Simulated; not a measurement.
# P_F in MgF2 (P4_2/mnm): charge-transition levels and formation energies

Wanted: the transition levels of a substitutional impurity in MgF2 (P4_2/mnm), from a cell of 72 host atoms with 1 F taken out and 1 P put in.

Program: an electronic-structure code. Level of theory: place-levels on PBEsol runs: charge-transition levels and formation energies with image-charge correction and potential alignment at the atomic sites; PAW set soft_1. Results are calculated unless marked as measured.

### Step 1. The starting structure

The cell holds 72 atoms: 24 Mg, 47 F and 1 P. Cell: a = 9.279 Å, b = 9.279 Å, c = 9.191 Å, α = 90.0°, β = 90.0°, γ = 90.0°. It derives from MgF2 (space group P4_2/mnm). Nearest the centre at fractional (0.402, 0.598, 0.500): P28 at 0.00 Å, Mg25 at 1.99 Å, Mg62 at 2.00 Å, Mg68 at 2.00 Å, F48 at 2.58 Å, F29 at 2.82 Å, F15 at 2.82 Å, F35 at 2.82 Å.

Structure file:

```xyz
72
Lattice="9.2787 0.0000 0.0000 0.0000 9.2787 0.0000 0.0000 0.0000 9.1909" Properties=species:S:1:pos:R:3 pbc="T T T"
Mg    2.3197    2.3197    1.5318
Mg    0.0000    0.0000    0.0000
F     3.2315    3.2315    0.0000
F     3.7276    0.9118    1.5318
F     1.4079    1.4079    0.0000
F     0.9118    3.7276    1.5318
Mg    2.3197    2.3197    4.5955
Mg    0.0000    0.0000    3.0636
F     3.2315    3.2315    3.0636
F     3.7276    0.9118    4.5955
F     1.4079    1.4079    3.0636
F     0.9118    3.7276    4.5955
Mg    2.3197    2.3197    7.6591
Mg    0.0000    0.0000    6.1273
F     3.2315    3.2315    6.1273
F     3.7276    0.9118    7.6591
F     1.4079    1.4079    6.1273
F     0.9118    3.7276    7.6591
Mg    2.3197    6.9591    1.5318
Mg    0.0000    4.6394    0.0000
F     3.2315    7.8709    0.0000
F     3.7276    5.5512    1.5318
F     1.4079    6.0472    0.0000
F     0.9118    8.3669    1.5318
Mg    2.3197    6.9591    4.5955
Mg    0.0000    4.6394    3.0636
F     3.2315    7.8709    3.0636
P     3.7276    5.5512    4.5955
F     1.4079    6.0472    3.0636
F     0.9118    8.3669    4.5955
Mg    2.3197    6.9591    7.6591
Mg    0.0000    4.6394    6.1273
F     3.2315    7.8709    6.1273
F     3.7276    5.5512    7.6591
F     1.4079    6.0472    6.1273
F     0.9118    8.3669    7.6591
Mg    6.9591    2.3197    1.5318
Mg    4.6394    0.0000    0.0000
F     7.8709    3.2315    0.0000
F     8.3669    0.9118    1.5318
F     6.0472    1.4079    0.0000
F     5.5512    3.7276    1.5318
Mg    6.9591    2.3197    4.5955
Mg    4.6394    0.0000    3.0636
F     7.8709    3.2315    3.0636
F     8.3669    0.9118    4.5955
F     6.0472    1.4079    3.0636
F     5.5512    3.7276    4.5955
Mg    6.9591    2.3197    7.6591
Mg    4.6394    0.0000    6.1273
F     7.8709    3.2315    6.1273
F     8.3669    0.9118    7.6591
F     6.0472    1.4079    6.1273
F     5.5512    3.7276    7.6591
Mg    6.9591    6.9591    1.5318
Mg    4.6394    4.6394    0.0000
F     7.8709    7.8709    0.0000
F     8.3669    5.5512    1.5318
F     6.0472    6.0472    0.0000
F     5.5512    8.3669    1.5318
Mg    6.9591    6.9591    4.5955
Mg    4.6394    4.6394    3.0636
F     7.8709    7.8709    3.0636
F     8.3669    5.5512    4.5955
F     6.0472    6.0472    3.0636
F     5.5512    8.3669    4.5955
Mg    6.9591    6.9591    7.6591
Mg    4.6394    4.6394    6.1273
F     7.8709    7.8709    6.1273
F     8.3669    5.5512    7.6591
F     6.0472    6.0472    6.1273
F     5.5512    8.3669    7.6591
```

Screening for the image-charge correction: ε∞ = (2.03, 2.03, 2.06), ε0 = (5.73, 5.73, 4.84), from a response run on this crystal (DFPT, PBEsol) at that run's own cell.

The cell's shortest repeat is 9.2 Å.

### Step 2. Charge states

Levels follow from differences of total energies between charge states, each relaxed by itself.

Random displacements of about 0.05 Å break the site symmetry at the start, so that the relaxation can reach a distorted minimum if there is one. Forces are taken at one point at (¼, ¼, ¼). The cell holds 2 electrons more than the neutral one, with a uniform background that keeps it neutral on the whole.

The sampling was tested on the host first: at the k-points planned (1x1x1 shifted 0.25 0.25 0.25) its energy lies 0.000 eV an atom from the dense-mesh value, under the bound of 0.02 eV set for this test; that bounds the host's error, not the defect's.

One of the inputs; charge, spin and start change from state to state.

Contents of qm2.relax/input.yaml:

```yaml
crystal:
  lattice:
    - [4.63936861, 0.0, 0.0]
    - [0.0, 4.63936861, 0.0]
    - [0.0, 0.0, 3.06364118]
  atoms:
    - { symbol: Mg, position: [0.5, 0.5, 0.5] }
    - { symbol: Mg, position: [0.0, 0.0, 0.0] }
    - { symbol: F, position: [0.69653738, 0.69653738, 0.0] }
    - { symbol: F, position: [0.80346262, 0.19653738, 0.5] }
    - { symbol: F, position: [0.30346262, 0.30346262, 0.0] }
    - { symbol: F, position: [0.19653738, 0.80346262, 0.5] }
  supercell: [2, 2, 3]
  defects: [{ substitution: { at: 27, symbol: P } }]
total_charge: -2
basis:
  ecutwfc: 420
  xc_grid: 2
hamiltonian:
  xc: pbesol
  pseudopotentials: { kind: paw, paw: { folder: soft_1 }, xc_functional: pbe }
kpoints:
  mp_grid: { grid: [1, 1, 1], shift: [0.25, 0.25, 0.25] }
scf:
  occupations: { method: fixed }
  max_iter: 60
output:
  forces: true
  charged_corrections: { epsilon: [2.03, 2.03, 2.06], static_epsilon: [5.73, 5.73, 4.84] }
relax:
  f_tol: 0.02
  max_steps: 80
  random_displacement: { amplitude: 0.05, seed: 603 }
checkpoint:
  write: "../qm2.relax.run"
  compress: false
  write_wavefunctions: true
  write_every: 100000
```

The run is started by

```
dft run input.yaml --threads 4 --pin off --max-ram 15073MiB --backend cpu --events-out ev --progress --plain --runs-dir out
```

The relaxed structure is kept and the sampling changed to a 2×2×2 shifted mesh.

The run of this state that the levels use, under PBEsol:

Contents of qm2.point/input.yaml:

```yaml
crystal:
  checkpoint: "../qm2.relax.run"
  host: checkpoint
total_charge: -2
basis:
  ecutwfc: 420
  xc_grid: 2
hamiltonian:
  xc: pbesol
  pseudopotentials: { kind: paw, paw: { folder: soft_1 }, xc_functional: pbe }
kpoints:
  mp_grid: { grid: [2, 2, 2], shift: [0.5, 0.5, 0.5] }
scf:
  occupations: { method: fermi_dirac, width: 0.01 }
  max_iter: 60
output:
  forces: true
  eigenvalues: true
  charged_corrections:
    epsilon: [2.03, 2.03, 2.06]
    static_epsilon: [5.73, 5.73, 4.84]
    defect_position: [0.401731, 0.598269, 0.5]
  eigenstates: { localisation: true }
  populations: true
checkpoint:
  read: "../qm2.relax.run"
  write: "../qm2.point.run"
  compress: false
  write_wavefunctions: false
  write_every: 100000
```

Relaxations under PBEsol at one point at (¼, ¼, ¼); times on 4 threads of Arm Neoverse V1, shared host:

```csv
charge,moment (μB),occupations,outcome,steps,largest displacement against the far atoms (Å),time
−2,0,fixed,converged,11,1.16,2.3 min
−1,1,fixed,converged,10,0.44,4 min
0,0,fixed,converged,8,0.45,2.6 min
0,2,fixed,converged,7,0.45,3.7 min
+1,1,fixed,converged,15,0.83,9 min
+1,3,fixed,converged,9,0.80,3.9 min
```

Single points under PBEsol at a 2×2×2 shifted mesh; times on 4 threads of Arm Neoverse V1, shared host:

```csv
charge,moment (μB),occupations,outcome,time
−2,0,fermi-dirac,converged,82 s
−1,1,fermi-dirac,converged,3.6 min
0,0,fermi-dirac,converged,2 min
0,2,fermi-dirac,converged,3.4 min
+1,1,fermi-dirac,converged,3.4 min
+1,3,fermi-dirac,converged,3 min
```

Distances (Å) from P28 to the nearest atoms after relaxation with PBEsol:

```csv
charge,moment (μB),1.,2.,3.,4.,5.,6.
−2,0,Mg 2.31,Mg 2.43,Mg 2.43,Mg 2.49,F 2.84,F 2.90
−1,1,Mg 2.25,Mg 2.32,Mg 2.32,F 2.93,F 2.97,F 2.97
0,0,Mg 2.29,Mg 2.36,Mg 2.36,F 2.88,F 2.93,F 2.94
0,2,Mg 2.28,Mg 2.41,Mg 2.41,F 2.92,F 2.92,F 2.92
+1,1,F 1.78,Mg 2.33,Mg 2.54,Mg 2.54,F 2.71,F 2.72
+1,3,Mg 2.45,F 2.55,F 2.55,Mg 2.56,Mg 2.56,F 2.57
```

### Step 3. Placing the levels, PBEsol

A charged cell interacts with its images and the background, and its potential has another zero than the host's. place-levels removes the first by a point-charge model, screened by the static dielectric constant since the ions have relaxed around the charge, and the second by comparing potentials at atoms far from the defect.

The host is a run of the defect-free crystal in the same cutoffs, grids and k-points, so that basis and sampling errors cancel in part in the differences. Its band edges come from a run of the primitive cell that searches the zone for them. The host is run in a cell of 18 atoms on a matching mesh. Chemical potentials are energies per atom of F (F2 molecule) and P (black phosphorus), run with the same functional and cutoff.

Contents of levels.point.yaml:

```yaml
host:
  run: host.point.run
  levels_from: { run: edges.point.run }
states: [qm2.point.run, qm1_M1.point.run, q0.point.run, q0_M2.point.run, qp1_M1.point.run, qp1_M3.point.run]
geometry_from:
  qm2.point.run: qm2.relax.run
  qm1_M1.point.run: qm1_M1.relax.run
  q0.point.run: q0.relax.run
  q0_M2.point.run: q0_M2.relax.run
  qp1_M1.point.run: qp1_M1.relax.run
  qp1_M3.point.run: qp1_M3.relax.run
  host.point.run: host.relax.run
chemical_potentials:
  F:
    energy: -797.650638
    dataset: "<sha256 of the dataset>"
  P:
    energy: -740.035429
    dataset: "<sha256 of the dataset>"
epsilon: [2.03, 2.03, 2.06]
static_epsilon: [5.73, 5.73, 4.84]
vertical:
  - { from: qm2.point.run, to: qm2.point_neutral.run }
  - { from: qm1_M1.point.run, to: qm1_M1.point_neutral.run }
  - { from: qp1_M1.point.run, to: qp1_M1.point_neutral.run }
  - { from: qp1_M3.point.run, to: qp1_M3.point_neutral.run }
```

The run is started by

```
dft place-levels levels.point.yaml -- --threads 4 --pin off --max-ram 15073MiB
```

Numbers of over 12 decimals in the logs are rounded to 6 here.

Log:

```text
[... repeated set-up lines and file paths are left out, and long positions are rounded to six places ...]
(+1/0) 3.317 eV above the valence edge, 3.570 eV under the conduction edge
(0/-1) 4.952 eV above the valence edge, 1.935 eV under the conduction edge
(-1/-2) 5.671 eV above the valence edge, 1.216 eV under the conduction edge
formation energy of charge +1: +6.660 eV with the Fermi level at the valence edge
formation energy of charge 0: +9.977 eV with the Fermi level at the valence edge
formation energy of charge -1: +14.928 eV with the Fermi level at the valence edge
formation energy of charge -2: +20.599 eV with the Fermi level at the valence edge
vertical -2 to 0: no energy, since no alignment is typed
  the change from vertical[0].from (qm2.point.run) to vertical[0].to (qm2.point_neutral.run): by its potential at epsilon [2.03, 2.03, 2.06] it stands at 0.298 0.528 0.500, with an rms radius of about 2.2 Å (1.1 1.2 1.4 Å across the planes of the cell's [...]
vertical -1 to 0: no energy, since no alignment is typed
  the change from vertical[1].from (qm1_M1.point.run) to vertical[1].to (qm1_M1.point_neutral.run): by its potential at epsilon [2.03, 2.03, 2.06] it stands at 0.412 0.629 0.501, with an rms radius of about 1.8 Å (1.1 1.0 1.0 Å across the planes of the cell's [...]
vertical +1 to 0: no energy, since no alignment is typed
  the change from vertical[2].from (qp1_M1.point.run) to vertical[2].to (qp1_M1.point_neutral.run): by its potential at epsilon [2.03, 2.03, 2.06] it stands at 0.439 0.662 0.500, with an rms radius of about 1.8 Å (0.8 0.8 1.3 Å across the planes of the cell's [...]
vertical +1 to 0: no energy, since no alignment is typed
  the change from vertical[3].from (qp1_M3.point.run) to vertical[3].to (qp1_M3.point_neutral.run): by its potential at epsilon [2.03, 2.03, 2.06] it stands at 0.441 0.665 0.500, with an rms radius of about 1.9 Å (1.1 1.1 1.0 Å across the planes of the cell's [...]
  edges by pbesol of host.levels_from (edges.point.run), its mesh sampled to repeats of 27.57 Å (the valence edge +0.099 eV and the conduction edge -0.585 eV from those of the host's own run), gap 6.887 eV; the host is sampled to repeats of 26.12 Å
  the defect's cells are sampled to repeats of 26.12 Å, like sampling
  charge +1: -84368.7022 eV with its correction of +0.525 eV, at epsilon [5.73, 5.73, 4.84], aligned at sites: +0.1178 eV, mean over 39 atomic sites at or beyond 4.60 Å from the defect at [0.4017, 0.5983, 0.5000], with -0.009769 for the charge's moments and [...]
  charge 0: +0.000 eV for its dipole among its images, +0.000 omitted
  charge -1: -84356.0233 eV with its correction of +0.211 eV, at epsilon [5.73, 5.73, 4.84], aligned at sites: +0.1957 eV, mean over 39 atomic sites at or beyond 4.60 Å from the defect at [0.4017, 0.5983, 0.5000], with -0.006970 for the charge's moments and [...]
  charge -2: -84348.1473 eV with its correction of +0.975 eV, at epsilon [5.73, 5.73, 4.84], aligned at sites: +0.3263 eV, mean over 39 atomic sites at or beyond 4.60 Å from the defect at [0.4017, 0.5983, 0.5000], with -0.001988 for the charge's moments and [...]
  charge +1: states[5] (qp1_M3.point.run) stands 0.143 eV higher, with a moment of 3.00 μB against 1.00
  charge 0: states[2] (q0.point.run) stands 0.539 eV higher, with a moment of 0.00 μB against 2.00
  states[2] (q0.point.run): levels filled in part (TS 0.003 eV): its energy is of no whole electron's
  of states[4] (qp1_M1.point.run): its displacements don't fall off away from the defect: farther atoms stand 0.062 Å off the host's places. [...]
  of states[3] (q0_M2.point.run): its displacements don't fall off away from the defect: farther atoms stand 0.061 Å off the host's places. [...]
  of states[1] (qm1_M1.point.run): its displacements don't fall off away from the defect: farther atoms stand 0.053 Å off the host's places. [...]
  of states[0] (qm2.point.run): it parts from the run that its charge is read beside by 2 carriers, of which the mean alone is read, by its potential at epsilon [2.03, 2.03, 2.06], taken for that of held ions (one typed too small widens it): that is narrow, [...]
  of states[5] (qp1_M3.point.run): its displacements don't fall off away from the defect: farther atoms stand 0.068 Å off the host's places. [...]
  of states[2] (q0.point.run): its displacements don't fall off away from the defect: farther atoms stand 0.062 Å off the host's places. [...]
  of vertical[0].from (qm2.point.run): its displacements don't fall off away from the defect: farther atoms stand 0.093 Å off the host's places. [...]
  vertical[0].to (qm2.point_neutral.run): levels filled in part (TS 0.028 eV): its energy is of no whole electron's
  of vertical[0].to (qm2.point_neutral.run): its displacements don't fall off away from the defect: farther atoms stand 0.093 Å off the host's places. [...]
  of vertical[1].from (qm1_M1.point.run): its displacements don't fall off away from the defect: farther atoms stand 0.053 Å off the host's places. [...]
  vertical[1].to (qm1_M1.point_neutral.run): levels filled in part (TS 0.013 eV): its energy is of no whole electron's
  of vertical[1].to (qm1_M1.point_neutral.run): its displacements don't fall off away from the defect: farther atoms stand 0.053 Å off the host's places. [...]
  of vertical[2].from (qp1_M1.point.run): its displacements don't fall off away from the defect: farther atoms stand 0.062 Å off the host's places. [...]
  of vertical[2].to (qp1_M1.point_neutral.run): its displacements don't fall off away from the defect: farther atoms stand 0.062 Å off the host's places. [...]
  of vertical[3].from (qp1_M3.point.run): its displacements don't fall off away from the defect: farther atoms stand 0.068 Å off the host's places. [...]
  vertical[3].to (qp1_M3.point_neutral.run): levels filled in part (TS 0.033 eV): its energy is of no whole electron's
  of vertical[3].to (qp1_M3.point_neutral.run): its displacements don't fall off away from the defect: farther atoms stand 0.068 Å off the host's places. [...]
```

It took 0.72 s on 4 threads of Arm Neoverse V1, shared host.

Levels between the charges placed, in eV above the valence top:

```csv
,gap (eV),(+1/0),(0/−1),(−1/−2)
PBEsol,6.89,3.32,4.95,5.67
```

Corrections by state:

```csv
charge,moment (μB),image terms and alignment (eV),band filling (eV),ε used,"over the lowest of its charge, as the program ranks them, band filling apart (eV)"
+1,1.0,0.525,-,"principal values (4.84, 5.73, 5.73)",0.000
0,2.0,0.000,-,-,0.000
−1,1.0,0.211,-,"principal values (4.84, 5.73, 5.73)",0.000
−2,0.0,0.975,-,"principal values (4.84, 5.73, 5.73)",0.000
+1,3.0,0.554,-,"principal values (4.84, 5.73, 5.73)",0.143
0,0.0,0.000,-,-,0.539
```

The charged structures listed were also run neutral, and place-levels reads from each pair, by the potential or the spins, how wide the charge is by which they differ; that can be the carrier of either run.

```csv
charge,rms radius (Å),spread where it is widest against the cell (Å),wide from (Å),reading
+1,1.8,1.33,1.59,narrow
−1,1.8,1.09,1.61,narrow
−2,2.2,1.38,1.59,narrow
```

The neutral runs of these pairs need not share the spin of the lowest neutral state, and very wide values only mean spread over the cell.

From the program's caveats on the states, each cut to its opening words:

- charge +1 (1 μB), 0: its displacements don't fall off away from the defect: farther atoms stand 0.062 Å off the host's places
- charge +1 (1 μB), 0 (2 μB), +1 (3 μB): flagged: stability check not made
- charge 0 (2 μB): its displacements don't fall off away from the defect: farther atoms stand 0.061 Å off the host's places
- charge −1 (1 μB): its displacements don't fall off away from the defect: farther atoms stand 0.053 Å off the host's places
- charge −2: it parts from the run that its charge is read beside by 2 carriers, of which the mean alone is read, by its potential at epsilon [2.03, 2.03, 2.06], taken for [...]
- charge −2: the far atoms show a dipole or second moment of the defect's charge, for which the correction takes or leaves out 0.065 eV: further moments aren't read, and [...]
- charge −2: its displacements don't fall off away from the defect: farther atoms stand 0.093 Å off the host's places
- charge +1 (3 μB): its displacements don't fall off away from the defect: farther atoms stand 0.068 Å off the host's places

Chemical potentials of the elements' reference phases, run alike. Formation energy by charge state (elemental references; gap 6.89 eV):

```csv
charge,at valence top (eV),at conduction bottom (eV),correction included (eV)
+1,6.66,13.55,0.52
0,9.98,9.98,0.00
−1,14.93,8.04,0.21
−2,20.60,6.82,0.98
```

```tsv
Fermi level (eV)	lowest formation energy (eV)
0.00	6.66
0.63	7.29
1.25	7.91
1.88	8.54
2.50	9.16
3.13	9.79
3.76	9.98
4.38	9.98
5.01	9.92
5.64	9.29
6.26	8.08
6.89	6.82
```

### Step 4. The same at the relaxations' own k-points

The relaxations' own energies give the levels at their sampling, for comparison.

Contents of levels.relax_mesh.yaml:

```yaml
host:
  run: host.relax.run
  levels_from: { run: edges.relax.run }
states: [qm2.relax.run, qm1_M1.relax.run, q0.relax.run, q0_M2.relax.run, qp1_M1.relax.run, qp1_M3.relax.run]
chemical_potentials:
  F:
    energy: -797.650638
    dataset: "<sha256 of the dataset>"
  P:
    energy: -740.035429
    dataset: "<sha256 of the dataset>"
```

The run is started by

```
dft place-levels levels.relax_mesh.yaml -- --threads 4 --pin off --max-ram 15073MiB
```

Log:

```text
(+1/0) 3.316 eV above the valence edge, 3.571 eV under the conduction edge
(0/-1) 4.952 eV above the valence edge, 1.935 eV under the conduction edge
(-1/-2) 5.669 eV above the valence edge, 1.218 eV under the conduction edge
formation energy of charge +1: +6.661 eV with the Fermi level at the valence edge
formation energy of charge 0: +9.977 eV with the Fermi level at the valence edge
formation energy of charge -1: +14.929 eV with the Fermi level at the valence edge
formation energy of charge -2: +20.598 eV with the Fermi level at the valence edge
  edges by pbesol of host.levels_from (edges.relax.run), its mesh sampled to repeats of 27.57 Å (the valence edge +0.099 eV and the conduction edge -0.585 eV from those of the host's own run), gap 6.887 eV; the host is sampled to repeats of 13.06 Å
[... the lines on each state left out ...]
```

Wall time 0.24 s (4 threads).

Levels between neighbouring charges, in eV above the valence top:

```csv
,gap (eV),(+1/0),(0/−1),(−1/−2)
"one point at (¼, ¼, ¼)",6.89,3.32,4.95,5.67
a 2×2×2 shifted mesh,6.89,3.32,4.95,5.67
```

Going from one point at (¼, ¼, ¼) to a 2×2×2 shifted mesh moves the levels that carry no band-filling term by up to 0.00 eV and formation energies against the elements by up to 0.00 eV.

### Step 5. Summary of results

- gap of the host: 6.89 eV (PBEsol)
- level (plus 1/0): 3.32 eV above the valence top
- level (0/minus 1): 4.95 eV above the valence top
- level (minus 1/minus 2): 5.67 eV above the valence top
- lowest of the charges placed, just above the valence top (0.02 eV): +1
- lowest of the charges placed, just below the conduction bottom (0.02 eV): −2
- lowest formation energy at mid-gap of the charges run, elemental references: 9.98 eV

What this shows: Of the charges placed (−2, −1, 0 and +1), the lowest changes at 3.32 eV (+1/0), 4.95 eV (0/−1) and 5.67 eV (−1/−2) above the valence top, in a gap of 6.89 eV. Charges above +1 and below −2 were not placed, so these runs say nothing of levels that involve them. States placed: +1 at 1 μB and 3 μB; 0 at 2 μB and 0 μB; −1 at 1 μB; −2 at 0 μB. Other spin states or structures, where not listed, weren't placed. At charge −2 the atom put in ends up to 1.1 Å from its starting place, so the name tells the start alone and the levels can join different sites. P is taken at its element; compounds, which aren't counted here, bound the chemical potentials and would shift these formation energies. Going from one point at (¼, ¼, ¼) to a 2×2×2 shifted mesh moves the levels that carry no band-filling term by up to 0.00 eV and formation energies against the elements by up to 0.00 eV. Limits: PBEsol makes the gap too small and tends to spread out bound carriers; where a gas molecule sets a chemical potential or the host's formation energy, its binding is uncorrected.

[Logs are printed without paths, hosts, clocks, repeated set-up lines and the standing remarks that a program may print on its own settings, such as how far it seeks lower states.]

[Hosts, paths, dates, database ids (printed as entryN), source tags and the programs' standing remarks are cut or masked in the printed files.]

[Where a table of states has a column of steps, it counts the stored structures, which are thinned; the runs took as many ionic steps or more.]

[A defect's name tells the site on which it was built; relaxed atoms can leave that site.]

[For some hosts the program warned that the k-mesh of the response run may be too coarse for force constants and the static dielectric constant; such warnings are not shown here.]
